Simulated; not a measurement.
# GaAs (F-43m): modes against uniaxial strain along [001], part 2 of 2

Wanted: the shifts of the zone-centre modes of GaAs (F-43m) with strain.

DFT PBE, scalar-relativistic, plane waves, PAW; PAW set soft_1.

So far, highest optical mode at the zone centre (no LO-TO term) (cm⁻¹): step 4 (modes at rest) 252; step 6 (strain 1 %) 251.

### 7. Relaxation of a member: uniaxial strain of -4 % along [001]

The cell takes a uniaxial strain of -4 % along [001]. The strained length and the angles are held, while the rest of the cell and the atoms relax.

input.yaml reads:

```yaml
crystal:
  lattice:
    - [0.0, 2.8999563747, 2.7580292932]
    - [2.8999563747, 0.0, 2.7580292932]
    - [2.8999563747, 2.8999563747, 0.0]
  atoms:
    - { symbol: Ga, position: [0.0, 0.0, 0.0] }
    - { symbol: As, position: [0.75, 0.75, 0.75] }
  conventional_axes: [[-1, 1, 1], [1, -1, 1], [1, 1, -1]]
kpoints:
  mp_grid: { grid: [12, 12, 12] }
hamiltonian:
  xc: pbe
  pseudopotentials: { kind: paw, paw: { folder: soft_1 } }
scf:
  occupations: { method: gaussian, width: 0.02 }
output:
  forces: true
  stress: true
  eigenvalues: true
relax:
  adjacent_minimum: "off"
  f_tol: 0.001
  max_steps: 60
  cell: { stress_tol: 0.01, fix: [c, angles] }
```

Launch:

```sh
$ dft run input.yaml --threads 4 --pin off --max-ram 10240MiB --backend cpu --events-out ev --progress --plain --runs-dir out
```

It took 15 s on 4 threads of Arm Neoverse V1, shared host; peak memory 0.5 GiB.

Step by step:

| step | energy less that of the first step (eV) | largest force component (eV/Å) | pressure (GPa) | volume (Å³) |
| --- | --- | --- | --- | --- |
| 1 | 0.0000 | 0.0000 | 1.38 | 46.39 |
| 2 | -0.0004 | 0.0000 | 1.02 | 46.64 |
| 3 | -0.0004 | 0.0000 | 0.94 | 46.70 |
| 4* | -0.0005 | 0.0000 | 0.94 | 46.70 |

Relaxation steps marked * repeat the geometry before them on a plane-wave basis chosen anew for their cell, so energy and pressure can jump there.

The run keeps the 8 symmetry operations that it works with, so distortions that break them were not tested.

| conventional cell, symmetrised | before | after | change |
| --- | --- | --- | --- |
| a (Å) | 4.101 | 4.115 | +0.3 % |
| b (Å) | 4.101 | 4.115 | +0.3 % |
| c (Å) | 5.516 | 5.516 | +0.0 % |
| volume (Å³/atom) | 23.19 | 23.35 | +0.7 % |

The relaxed structure:

```xyz
2
Lattice="0.0000 2.9097 2.7580 2.9097 0.0000 2.7580 2.9097 2.9097 0.0000" Properties=species:S:1:pos:R:3 pbc="T T T"
Ga    0.0000    0.0000    0.0000
As    4.3645    4.3645    4.1370
```

This step gave:

```
pressure          : 0.9362 GPa
volume per atom   : 23.35 Å³
gap on the k-mesh : 0.07193 eV
```

The forces vanish by symmetry.

The cell grew by 0.7 % in volume.

### 8. Modes of this member: uniaxial strain of -4 % along [001]

The zone-centre modes follow for uniaxial strain of -4 % along [001].

input.yaml, the sections that differ from step 7:

```yaml
crystal:
  lattice:
    - [0.0, 2.9096623175, 2.7580292932]
    - [2.9096623175, 0.0, 2.7580292932]
    - [2.9096623175, 2.9096623175, 0.0]
  atoms:
    - { symbol: Ga, position: [0.0, 0.0, 0.0] }
    - { symbol: As, position: [0.75, 0.75, 0.75] }
output:
  eigenvalues: true
phonons:
  method: dfpt
# kpoints, hamiltonian, scf: as in step 7
# relax: removed
```

Wall time 35 s (4 threads); peak memory 0.98 GiB.

This step gave:

* sum-rule residual before enforcement: 1.93e-5 eV/Å²
* highest optical mode at the zone centre (no LO-TO term): 256.1 cm⁻¹
* lowest optical zone-centre mode: 254.9 cm⁻¹

Without the LO-TO term. Patterns of degenerate modes are one choice out of their space. Modes at Γ, with each element's share of the kinetic energy:

| mode | frequency (cm⁻¹) | symmetry | Ga % | As % |
| --- | --- | --- | --- | --- |
| 1 | 0.0 | acoustic | 48 | 52 |
| 2 | 0.0 | acoustic | 48 | 52 |
| 3 | 0.0 | acoustic | 48 | 52 |
| 4 | 254.9 | B2 | 52 | 48 |
| 5 | 256.1 | E | 52 | 48 |
| 6 | 256.1 | E | 52 | 48 |

Without the LO-TO term the lowest optical mode is real, 255 cm⁻¹, and the highest lies at 256.1 cm⁻¹.

### 9. All members side by side

The members are set side by side, also those not shown above.

Stress is positive in compression; energies are extrapolated to zero smearing, and E0 is that at rest; members with a gap under 0.05 eV are left out; the edges not held and the atoms are relaxed in each cell; all runs use 12×12×12 k points and Gaussian smearing of 0.02 eV. State of the crystal along the series:

| strain (%) | stress along the axis (GPa) | free strain along [100] (%) | free strain along [010] (%) | E - E0 (meV/atom) | gap on mesh (eV) |
| --- | --- | --- | --- | --- | --- |
| -4 | 2.805 | 1.278 | 1.278 | 8.648 | 0.07193 |
| -3 | 2.144 | 0.9401 | 0.9401 | 4.902 | 0.09746 |
| -2 | 1.454 | 0.6145 | 0.6145 | 2.195 | 0.121 |
| -1 | 0.7392 | 0.3011 | 0.3011 | 0.5538 | 0.1423 |
| 0 | 8.57e-4 | 0 | 0 | 0 | 0.1614 |
| 1 | -0.7574 | -0.2884 | -0.2884 | 0.5594 | 0.1061 |

Optical modes are counted from below at rest and tracked from member to member by their patterns, and modes that stay within 0.3 cm⁻¹ of each other stand once; labels, where given, are those at rest; members with a gap under 0.05 eV are left out; the edges not held and the atoms are relaxed in each cell; all runs use 12×12×12 k points and Gaussian smearing of 0.02 eV. Optical modes along the series:

| strain (%) | optical mode 1 T2, doublet (cm⁻¹) | optical mode 2 T2, singlet (cm⁻¹) |
| --- | --- | --- |
| -4 | 256.1 | 254.9 |
| -3 | 255.2 | 254.5 |
| -2 | 254.3 | 253.8 |
| -1 | 253.2 | 253 |
| 0 | 251.9 | 251.9 |
| 1 | 250.5 | 250.6 |

Value and slope at zero strain of a cubic (a lower polynomial where under five rows exist) through the rows within 2 % of rest. Slopes at rest:

| mode | frequency (cm⁻¹) | shift per percent of strain (cm⁻¹) | shift per GPa of compressive stress (cm⁻¹) |
| --- | --- | --- | --- |
| optical mode 1 T2, doublet | 251.9 | -1.32 | 1.76 |
| optical mode 2 T2, singlet | 251.9 | -1.17 | 1.57 |

### 10. What came out

```
members                                                          : 6
highest optical mode at the zone centre (no LO-TO term), at rest : 251.9 cm⁻¹
Young’s modulus along [001]                                      : 74.8 GPa
optical mode 1 T2, doublet, shift per percent                    : -1.32 cm⁻¹
optical mode 2 T2, singlet, shift per percent                    : -1.17 cm⁻¹
```

**Reading.** The stress changes by 0.75 GPa for each percent, a Young’s modulus of 75 GPa along [001]. For each percent the free edge responds with -0.29 %. The strain lowers the symmetry: the level at 251.9 cm⁻¹ splits, into 256.1 and 254.9 cm⁻¹ at -4 %. The fastest shift in the table of slopes is -1.3 cm⁻¹ for each percent (optical mode 1 T2, doublet), or 1.8 cm⁻¹ for each GPa of compressive stress. For small strain, the measured shift of a line that Raman or infrared light can see, divided by its slope, estimates the stress, if the state of stress is of this kind. At strain (%) 2, 3 and 4 the gap on the mesh is under 0.05 eV, where mesh and smearing no longer suit, so these members are left out. These are harmonic frequencies at zero temperature: anharmonic shifts, linewidths and thermal expansion are left out. Only the zone centre was solved, so an instability at another wavevector cannot show here.

[Logs are printed without paths, hosts, clocks, repeated set-up lines and the standing remarks that a program may print on its own settings, such as how far it seeks lower states.]

[Hosts, paths, dates, database ids (printed as entryN), source tags and the programs' standing remarks are cut or masked in the printed files.]
